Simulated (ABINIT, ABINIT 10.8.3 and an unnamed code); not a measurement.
# AlHO2 (Pnnm): Bethe-Salpeter spectra with ABINIT

Aim: follow the lowest exciton of AlHO2 (Pnnm) as the mesh is refined.

Calculated with ABINIT 10.8.3 and the unnamed code; LDA and many-body steps on it, plane waves.

### Step 1. The structure

The structure is orthorhombic, space group Pnnm (No. 58). Conventional cell: a = 4.186 Å, b = 4.734 Å, c = 2.863 Å, α = 90.00°, β = 90.00°, γ = 90.00°. Al has 6 O at 1.93 to 1.96 Å nearest. Nearest to H lie 2 O at 1.21 Å. Nearest to O lie 1 H at 1.21 Å and 3 Al at 1.93 to 1.96 Å. Farther neighbours and most contacts between anions are not listed.

The cell and positions are those that the Materials Project relaxed with its own functionals (PBE, PBE+U or r2SCAN), kept fixed.

### Step 2. Empty states on the mesh, 2×2×4 mesh, 47 bands

This step: ABINIT 10.8.3; DFT, LDA, plane waves, norm-conserving pseudopotentials.

The sums over transitions need many empty states on a uniform mesh; this step solves for them.

run.abi

```
acell 3*1.0 Angstrom
rprim 
  4.186247000000 0.000000000000 0.000000000000
  0.000000000000 4.734166000000 0.000000000000
  0.000000000000 0.000000000000 2.862746000000
ntypat 3
znucl 13 1 8
natom 8
typat 1 1 2 2 3 3 3 3
xred 
  0.500000000000 0.500000000000 0.500000000000
  0.000000000000 -0.000000000000 0.000000000000
  0.500000000000 -0.000000000000 0.500000000000
  0.000000000000 0.500000000000 0.000000000000
  0.739083000000 0.145168000000 0.500000000000
  0.260917000000 0.854832000000 0.500000000000
  0.760917000000 0.645168000000 0.000000000000
  0.239083000000 0.354832000000 0.000000000000
pp_dirpath "pseudos"
pseudos "Al.upf, H.upf, O.upf"
ecut 36
ngkpt 2 2 4
nshiftk 1
shiftk 0 0 0
kptopt 1
chksymbreak 0
iscf -2
irdden 1
istwfk *1
nband 47
nbdbuf 4
tolwfr 1e-09
nstep 60
prtvol 0
indata_prefix "in"
outdata_prefix "out"
tmpdata_prefix "tmp"
```

Command:

```bash
OMP_NUM_THREADS=1 mpirun -n 4 abinit run.abi > log
```

Numbers of over 12 decimals in the logs are rounded to 6 here.

Output:

```text
.Version 10.8.3 of ABINIT. v10.8.2 released Aug 2026.

 Symmetries : space group Pn n m (# 58); Bravais oP (primitive ortho.)
[... echo of the input left out ...]
== DATASET  1 ==================================================================
-   mpi_nproc: 4, omp_nthreads: 1 (-1 if OMP is not activated)

--- !DatasetInfo
iteration_state: {dtset: 1, }
dimensions: {natom: 8, nkpt: 12, mband: 47, nsppol: 1, nspinor: 1, nspden: 1, mpw: 3976, }
cutoff_energies: {ecut:  36.0, pawecutdg:  -1.0, }
[...]
0.70870    0.72728    0.73753    0.77536    0.81516    0.85624    0.85739    0.87168
   0.87287    0.92284    1.01414    1.01832    1.03361    1.06374    1.06610    1.09841
   1.13214    1.13409    1.20325    1.22769    1.28663    1.31245    1.37594
 prteigrs : prtvol=0 or 1, do not print more k-points.

== END DATASET(S) ==============================================================
================================================================================

 -outvars: echo values of variables after computation  --------
            nband          47
             nkpt          12
          spgroup          58
 [... the other variables as echoed above ...]

 Calculation completed.
```

It took 23 s on 4 MPI ranks of Arm Neoverse N1, shared host; peak memory 0.29 GiB; 90 s of CPU time.

This step gave:

```
gap                                                           : 5.900 eV
k of the valence top                                          : 0, 0, 0
k of the conduction bottom                                    : 0, 0, 0
least direct gap                                              : 5.900 eV
k points computed                                             : 12
lowest point of the top converged band, above the valence top : 28.30 eV
```

On this mesh the gap is 5.900 eV.

The density comes from a self-consistent run that is not shown.

### Step 3. Screening, 2×2×4 mesh, 43 bands, screening to 98 eV

The RPA dielectric matrix is built and inverted for each q.

This step: RPA screening on LDA, plane waves, norm-conserving pseudopotentials.

Changes to run.abi since step 2:

```diff
@@ -26,10 +26,11 @@
 chksymbreak 0
-iscf -2
-irdden 1
 istwfk *1
-nband 47
-nbdbuf 4
-tolwfr 1e-09
-nstep 60
-prtvol 0
+occopt 1
+irdwfk 1
+optdriver 3
+nband 43
+ecuteps 3.6
+inclvkb 2
+awtr 1
+symchi 1
 indata_prefix "in"
```

Output:

```text
.Version 10.8.3 of ABINIT. v10.8.2 released Aug 2026.

 Symmetries : space group Pn n m (# 58); Bravais oP (primitive ortho.)
[... echo of the input left out ...]
== DATASET  1 ==================================================================
-   mpi_nproc: 4, omp_nthreads: 1 (-1 if OMP is not activated)

--- !DatasetInfo
iteration_state: {dtset: 1, }
dimensions: {natom: 8, nkpt: 12, mband: 43, nsppol: 1, nspinor: 1, nspden: 1, mpw: 3976, }
cutoff_energies: {ecut:  36.0, pawecutdg:  -1.0, }
[...]
--------------------------------------------------------------------------------
[... chi0 elements left out ...]
 For q-point:  0.000010 0.000020 0.000030
  dielectric constant =   3.0824
  dielectric constant without local fields =   3.2299

  Average fulfillment of the sum rule on Im[epsilon] for q-point    1 :     31.83  [%]
[... wings left out ...]
  q-point number  2        q = ( 0.500000, 0.000000, 0.000000) [r.l.u.]
--------------------------------------------------------------------------------
[... chi0 elements left out ...]
  Average fulfillment of the sum rule on Im[epsilon] for q-point    2 :     45.37  [%]

 [... 10 further q-points ...]
```

Wall time 19 s (4 MPI ranks); peak memory 0.77 GiB; 74 s of CPU time.

Numbers from this step:

- ε∞ with local fields, on this mesh, along the program's q direction: 3.082
- the same without local fields: 3.230
- plasma frequency: 27.89 eV
- plane waves in the screening matrix: 125

Local fields lower ε∞ by 5 %. On a Γ-centred mesh this coarse the value itself is usually too large, while a short band sum pulls it down.

### Step 4. Self-energy, 2×2×4 mesh, 43 bands, screening to 98 eV

The self-energy is evaluated for the states that the input lists, and the levels follow from it, in one-shot runs by the linearised quasiparticle equation.

This step: G0W0 on LDA, plane waves, norm-conserving pseudopotentials.

Changes to run.abi since step 3:

```diff
@@ -29,8 +29,15 @@
 irdwfk 1
-optdriver 3
+optdriver 4
 nband 43
+gwcalctyp 0
+ecutsigx 36
+symsigma 1
+nkptgw 1
+kptgw 
+  0.0000000000 0.0000000000 0.0000000000
+bdgw 
+  15 18
 ecuteps 3.6
-inclvkb 2
-awtr 1
-symchi 1
+irdscr 1
+ppmodel 1
 indata_prefix "in"
```

Output:

```text
.Version 10.8.3 of ABINIT. v10.8.2 released Aug 2026.

 Symmetries : space group Pn n m (# 58); Bravais oP (primitive ortho.)
[... echo of the input left out ...]
== DATASET  1 ==================================================================
-   mpi_nproc: 4, omp_nthreads: 1 (-1 if OMP is not activated)

--- !DatasetInfo
iteration_state: {dtset: 1, }
dimensions: {natom: 8, nkpt: 12, mband: 43, nsppol: 1, nspinor: 1, nspden: 1, mpw: 3976, }
cutoff_energies: {ecut:  36.0, pawecutdg:  -1.0, }
[...]
16   4.444 -20.694 -25.955   4.568   0.819  -0.221 -21.262  -0.567   3.877
       17  10.344 -14.137  -8.926  -3.003   0.857  -0.167 -12.245   1.891  12.235
       18  13.181 -10.275  -4.623  -3.187   0.873  -0.146  -8.123   2.151  15.332

== END DATASET(S) ==============================================================
================================================================================

 -outvars: echo values of variables after computation  --------
           etotal      0.0000000000E+00
            nband          43
             nkpt          12
          spgroup          58
 [... the other variables as echoed above ...]

 Calculation completed.
```

Run time: 4.8 s. Hardware: 4 MPI ranks; peak memory 0.3 GiB.

Numbers from this step:

- G0W0 gap on the points computed: 8.358 eV
- starting gap on the mesh: 5.900 eV
- k of the valence top: 0, 0, 0
- k of the conduction bottom: 0, 0, 0
- least direct G0W0 gap on the computed points: 8.358 eV

The gap on the mesh goes from 5.90 eV to 8.36 eV, a correction of +2.46 eV.

The gap opens by 2.458 eV; the next steps shift the empty bands rigidly by 2.458 eV.

### Step 5. Excitons

Light makes an electron and a hole together. The Bethe-Salpeter equation adds their screened attraction and their exchange, in a window of bands around the gap.

This step: Bethe-Salpeter equation on LDA with a scissors shift, plane waves, norm-conserving pseudopotentials.

Changes to run.abi since step 4:

```diff
@@ -29,15 +29,17 @@
 irdwfk 1
-optdriver 4
-nband 43
-gwcalctyp 0
-ecutsigx 36
-symsigma 1
-nkptgw 1
-kptgw 
-  0.0000000000 0.0000000000 0.0000000000
-bdgw 
-  15 18
+optdriver 99
+bs_calctype 1
+mbpt_sciss 2.458 eV
+bs_loband 7
+nband 22
+bs_exchange_term 1
+bs_coulomb_term 11
+bs_coupling 0
+bs_algorithm 1
+bs_freq_mesh 0 14 0.1 eV
+zcut 0.15 eV
 ecuteps 3.6
+ecutwfn 18
+inclvkb 2
 irdscr 1
-ppmodel 1
 indata_prefix "in"
```

Output:

```text
.Version 10.8.3 of ABINIT. v10.8.2 released Aug 2026.

 Symmetries : space group Pn n m (# 58); Bravais oP (primitive ortho.)
[... echo of the input left out ...]
== DATASET  1 ==================================================================
-   mpi_nproc: 4, omp_nthreads: 1 (-1 if OMP is not activated)

--- !DatasetInfo
iteration_state: {dtset: 1, }
dimensions: {natom: 8, nkpt: 12, mband: 22, nsppol: 1, nspinor: 1, nspden: 1, mpw: 1422, }
cutoff_energies: {ecut:  18.0, pawecutdg:  -1.0, }
electrons: {nelect:   3.20000000E+01, charge:   0.00000000E+00, occopt:   1.00000000E+00, tsmear:   1.00000000E-02, }

 Exciton: Calculation of dielectric properties by solving the Bethe-Salpeter equation
 in frequency domain and reciprocal space on a transitions basis set.
 Based on a program developed by L. Reining, V. Olevano, F. Sottile,
 S. Albrecht, and G. Onida. Incorporated in ABINIT by M. Giantomassi.

.Using double precision arithmetic ; gwpc =  8

[... cell and pseudopotentials left out ...]
--------------------------------------------------------------------------------

 ==== K-mesh for the wavefunctions ====
 Number of points in the irreducible wedge :    12
[... list of points left out ...]
 Together with  8 symmetry operations and time-reversal symmetry
 yields    16 points in the full Brillouin Zone.

 ==== Q-mesh for the screening function ====
 Number of points in the irreducible wedge :    12
[... list of points left out ...]
 Together with  8 symmetry operations and time-reversal symmetry
 yields    16 points in the full Brillouin Zone.

 vcoul_init : cutoff-mode = AUXILIARY_FUNCTION
 q-points for optical limit:   1
     1)      0.000010    0.000020    0.000030
 setmesh: FFT mesh size selected  =    30x   32x   24
          total number of points  =        23040

 ==== Fundamental parameters for the solution of the Bethe-Salpeter equation: ====
 Algorithm: Direct diagonalization.
 Dimension of the v, W matrices,  npweps  = 125
 Cutoff for the wavefunctions,    npwwfn  = 1401
 Number of k-points in the IBZ,   nkibz   = 12
 Highest empty band included,     nband   = 22
 === Spin UP ===
 Number of resonant transitions          960
 Lowest occupied state                   7
 Highest occupied state                  16
 Lowest unoccupied state                 17
 Highest unoccupied state                22
 Minimum frequency [eV]           Emin    =   0.00
 Maximum frequency [eV]           Emax    =  14.00
 Frequency step [eV]              dE      =   0.10
 Lorentzian broadening [eV]       eta     =   0.15
 RPA L0 with KS energies and KS wavefunctions
 Scissors operator energy [eV] =          2.46
 Local fields effects (v term) included
 Excitonic effects (W term) included
 Full W_GG' included
 W is read from an external SCR file
 Resonant-only calculation (Hermitian case)

 Calculating epsilon_Macro(q-->0,w), along the following directions:
 q = (  1.259053  0.000000  0.000000) [r.l.u.]
 q = (  0.000000  1.423844  0.000000) [r.l.u.]
 q = (  0.000000  0.000000  0.860997) [r.l.u.]
 q = (  1.259053  0.000000  0.000000) [r.l.u.]
 q = (  0.000000  1.423844  0.000000) [r.l.u.]
 q = (  0.000000  0.000000  0.860997) [r.l.u.]
 Number of electrons calculated from density =   31.9613; Expected =   32.0000
 average of density, n =  0.083479
 r_s =    1.4194
 omega_plasma =   27.8704 [eV]

. Writing resonant excitonic Hamiltonian on file out_BSR; file size=   0.01 [Gb].
 Direct diagonalization of the resonant excitonic Hamiltonian, Matrix size= 960
. Using LAPACK sequential version.
 Excitonic eigenvalues in eV up to n=   32
   7.04855   7.10875   7.66958   8.00361   8.08372   8.76237   9.38323   9.48766
   9.57068   9.66182   9.67565   9.90174   9.97434   9.99901  10.04854  10.04950
  10.06974  10.11528  10.17937  10.21340  10.28597  10.30409  10.30988  10.31698
  10.32182  10.33413  10.36812  10.37894  10.48242  10.48410  10.52135  10.53174

 First excitonic eigenvalue=    7.05 [eV]
 Last  excitonic eigenvalue=   19.91 [eV]

 GW  direct gap       8.36  0.00 [eV]
 EXC direct gap       7.05  0.00 [eV]
 EXC binding energy   1.31  0.00 [eV]

 Excitonic eigenvalues up to the GW energy gap [eV]
  1 (  7.05  0.00)
  2 (  7.11  0.00)
  3 (  7.67  0.00)
  4 (  8.00  0.00)
  5 (  8.08  0.00)

 Macroscopic dielectric function:
 omega [eV] <KS_RPA_nlf>  <GW_RPA_nlf>  <BSE>
   0.0000   2.6015   0.0000   2.3043   0.0000   2.6230   0.0000
   0.1000   2.6016   0.0005   2.3044   0.0002   2.6232   0.0005
   0.2000   2.6021   0.0009   2.3046   0.0005   2.6236   0.0009
   0.3000   2.6028   0.0014   2.3050   0.0007   2.6244   0.0014
   0.4000   2.6039   0.0018   2.3055   0.0009   2.6255   0.0018
   0.5000   2.6053   0.0023   2.3062   0.0011   2.6268   0.0023
   0.6000   2.6070   0.0028   2.3070   0.0014   2.6285   0.0028
   0.7000   2.6090   0.0032   2.3080   0.0016   2.6306   0.0033
   0.8000   2.6113   0.0037   2.3092   0.0018   2.6329   0.0037
   0.9000   2.6139   0.0042   2.3105   0.0021   2.6355   0.0042

 Writing KS-RPA macroscopic dielectric function without local fields to file: out_RPA_NLF_MDF
 Writing GW-RPA macroscopic dielectric function without local fields to file: out_GW_NLF_MDF
 Writing EXC Macroscopic dielectric function to file: out_EXC_MDF

== END DATASET(S) ==============================================================
================================================================================

 -outvars: echo values of variables after computation  --------
           etotal      0.0000000000E+00
            nband          22
             nkpt          12
          spgroup          58
 [... the other variables as echoed above ...]

 Calculation completed.
```

Run time: 70 s. Hardware: 4 MPI ranks; peak memory 0.58 GiB.

Numbers from this step:

| Property | Result |
| --- | --- |
| direct gap of the transition levels | 8.358 eV |
| transitions in the window | 960 |
| first strong exciton (over a fiftieth of the strongest listed) | 7.049 eV |
| lowest state | 7.049 eV |
| binding of the lowest state below the direct gap | 1.309 eV |
| Coulomb term of one mesh cell | 1.370 eV |

The binding is 0.96 times the screened Coulomb term of one mesh cell (1.37 eV), so it is not shown settled.

The lowest state lies at 7.049 eV, 1.309 eV under the direct gap.

Lines within 3 meV are set at the lowest of them, and the highest group, which the list may cut short, is left out. Lines of the exciton spectrum (strongest = 100):

| position (eV) | oscillator strength, relative |
| --- | --- |
| 7.048 | 41 |
| 7.109 | 41 |
| 7.670 | 43 |
| 8.004 | 0.0 |
| 8.084 | 0.0 |
| 8.762 | 0.0 |
| 9.383 | 46 |
| 9.488 | 0.0 |
| 9.571 | 44 |
| 9.662 | 0.0 |
| 9.676 | 0.0 |
| 9.902 | 0.6 |
| 9.974 | 0.0 |
| 9.999 | 100 |

The ε₂ has structure finer than the step of the table below, so its rows give means over 0.5 eV, whole bins alone (the curve runs from 0 to 13.9 eV). Peaks (eV: height): BSE 7.10: 4.18, 7.70: 2.44, 9.50: 4.05, 10.00: 6.62, 11.20: 6.63; no electron-hole interaction 8.40: 2.12, 11.60: 2.56, 13.70: 7.83; Kohn-Sham, no shift 5.90: 2.09, 9.10: 2.64, 11.30: 7.95, 12.20: 5.34, 13.30: 4.66.

Mean over the three Cartesian directions of q; broadening 0.15 eV; transition window only. Limits: finite bands, cutoff and mesh; coarse k mesh; exciton not shown settled in the k mesh. ε₂ against photon energy; means over each step:

| photon energy (eV) | BSE | no electron-hole interaction | Kohn-Sham, no shift |
| --- | --- | --- | --- |
| 0.5 | 0.00233 | 0.00115 | 0.00231 |
| 1.0 | 0.00471 | 0.00232 | 0.00471 |
| 1.5 | 0.00731 | 0.00353 | 0.00732 |
| 2.0 | 0.0102 | 0.00484 | 0.0103 |
| 2.5 | 0.0135 | 0.00627 | 0.0139 |
| 3.0 | 0.0175 | 0.00784 | 0.0184 |
| 3.5 | 0.0225 | 0.00964 | 0.0245 |
| 4.0 | 0.0291 | 0.0118 | 0.0339 |
| 4.5 | 0.0385 | 0.0144 | 0.0512 |
| 5.0 | 0.0531 | 0.0176 | 0.0960 |
| 5.5 | 0.0793 | 0.0219 | 0.393 |
| 6.0 | 0.141 | 0.0279 | 1.36 |
| 6.5 | 0.418 | 0.0375 | 0.848 |
| 7.0 | 2.62 | 0.0557 | 0.246 |
| 7.5 | 1.87 | 0.105 | 0.196 |
| 8.0 | 0.837 | 0.482 | 0.625 |
| 8.5 | 0.389 | 1.33 | 1.23 |
| 9.0 | 0.971 | 0.823 | 1.78 |
| 9.5 | 3.52 | 0.228 | 1.57 |
| 10.0 | 4.85 | 0.205 | 2.72 |
| 10.5 | 3.98 | 0.724 | 4.55 |
| 11.0 | 5.60 | 1.19 | 6.36 |
| 11.5 | 5.43 | 1.86 | 6.04 |
| 12.0 | 4.71 | 1.59 | 4.53 |
| 12.5 | 3.20 | 2.86 | 4.49 |
| 13.0 | 2.49 | 4.71 | 4.12 |
| 13.5 | 2.57 | 6.54 | 3.54 |

### Step 6. Triplet (no exchange term)

Changes to run.abi since step 5:

```diff
@@ -32,5 +32,5 @@
 mbpt_sciss 2.458 eV
-bs_loband 7
-nband 22
-bs_exchange_term 1
+bs_loband 9
+nband 18
+bs_exchange_term 0
 bs_coulomb_term 11
@@ -38,3 +38,3 @@
 bs_algorithm 1
-bs_freq_mesh 0 14 0.1 eV
+bs_freq_mesh 0 12 0.1 eV
 zcut 0.15 eV
```

Output:

```text
.Version 10.8.3 of ABINIT. v10.8.2 released Aug 2026.

 Symmetries : space group Pn n m (# 58); Bravais oP (primitive ortho.)
[... echo of the input left out ...]
== DATASET  1 ==================================================================
-   mpi_nproc: 4, omp_nthreads: 1 (-1 if OMP is not activated)

--- !DatasetInfo
iteration_state: {dtset: 1, }
dimensions: {natom: 8, nkpt: 12, mband: 18, nsppol: 1, nspinor: 1, nspden: 1, mpw: 1422, }
cutoff_energies: {ecut:  18.0, pawecutdg:  -1.0, }
electrons: {nelect:   3.20000000E+01, charge:   0.00000000E+00, occopt:   1.00000000E+00, tsmear:   1.00000000E-02, }

 Exciton: Calculation of dielectric properties by solving the Bethe-Salpeter equation
 in frequency domain and reciprocal space on a transitions basis set.
 Based on a program developed by L. Reining, V. Olevano, F. Sottile,
 S. Albrecht, and G. Onida. Incorporated in ABINIT by M. Giantomassi.

.Using double precision arithmetic ; gwpc =  8

[... cell and pseudopotentials left out ...]
--------------------------------------------------------------------------------

 ==== K-mesh for the wavefunctions ====
 Number of points in the irreducible wedge :    12
[... list of points left out ...]
 Together with  8 symmetry operations and time-reversal symmetry
 yields    16 points in the full Brillouin Zone.

 ==== Q-mesh for the screening function ====
 Number of points in the irreducible wedge :    12
[... list of points left out ...]
 Together with  8 symmetry operations and time-reversal symmetry
 yields    16 points in the full Brillouin Zone.

 vcoul_init : cutoff-mode = AUXILIARY_FUNCTION
 q-points for optical limit:   1
     1)      0.000010    0.000020    0.000030
 setmesh: FFT mesh size selected  =    30x   32x   24
[...]
Number of electrons calculated from density =   31.9613; Expected =   32.0000
 average of density, n =  0.083479
 r_s =    1.4194
 omega_plasma =   27.8704 [eV]

. Writing resonant excitonic Hamiltonian on file out_BSR; file size=   0.00 [Gb].
 Direct diagonalization of the resonant excitonic Hamiltonian, Matrix size= 256
. Using LAPACK sequential version.
 Excitonic eigenvalues in eV up to n=   32
   7.04305   7.09268   7.65905   7.97458   8.06572   8.74844   9.41411   9.49946
   9.59127   9.65002   9.68576   9.92222  10.00344  10.04024  10.08957  10.14172
  10.18620  10.20430  10.26156  10.27888  10.29684  10.31462  10.33326  10.33511
  10.34562  10.39161  10.49716  10.52573  10.53793  10.58990  10.59318  10.78332

 First excitonic eigenvalue=    7.04 [eV]
 Last  excitonic eigenvalue=   16.23 [eV]

 GW  direct gap       8.36  0.00 [eV]
 EXC direct gap       7.04  0.00 [eV]
 EXC binding energy   1.31  0.00 [eV]

 Excitonic eigenvalues up to the GW energy gap [eV]
  1 (  7.04  0.00)
  2 (  7.09  0.00)
  3 (  7.66  0.00)
  4 (  7.97  0.00)
  5 (  8.07  0.00)

 Macroscopic dielectric function:
 omega [eV] <KS_RPA_nlf>  <GW_RPA_nlf>  <BSE>
   0.0000   1.7668   0.0000   1.6071   0.0000   1.7376   0.0000
   0.1000   1.7669   0.0003   1.6071   0.0001   1.7377   0.0002
   0.2000   1.7672   0.0006   1.6073   0.0003   1.7379   0.0005
[...]
0.8000   1.7731   0.0024   1.6099   0.0011   1.7429   0.0020
   0.9000   1.7748   0.0027   1.6107   0.0012   1.7444   0.0023

 Writing KS-RPA macroscopic dielectric function without local fields to file: out_RPA_NLF_MDF
 Writing GW-RPA macroscopic dielectric function without local fields to file: out_GW_NLF_MDF
 Writing EXC Macroscopic dielectric function to file: out_EXC_MDF

== END DATASET(S) ==============================================================
================================================================================

 -outvars: echo values of variables after computation  --------
           etotal      0.0000000000E+00
            nband          18
             nkpt          12
          spgroup          58
 [... the other variables as echoed above ...]

 Calculation completed.
```

The job ended after 12 s (4 MPI ranks; peak memory 0.46 GiB).

The lowest triplet lies at 7.043 eV; without spin-orbit coupling triplets are dark, so no spectrum is read.

[end of part 1 of 3]

[Paths, hosts, dates, memory and timing lines, banners, echoed tables and standing remarks are left out of the program output.]

[Logs are printed without paths, hosts, clocks, repeated set-up lines and the standing remarks that a program may print on its own settings, such as how far it seeks lower states.]

[Runs of the session that timed out or met a known fault of the program may be left out.]

[Hosts, paths, dates, database ids (printed as entryN), source tags and the programs' standing remarks are cut or masked in the printed files.]

[G0W0 gaps are taken among the corrected bands and points alone; a level outside them can change the order at an edge.]

[Where the unnamed code stands beside ABINIT at settings called matched, ABINIT's density can come from a denser mesh and the files from another edition; pairs whose starting gaps differed by over 0.03 eV were left out, so agreement reads better than it is.]
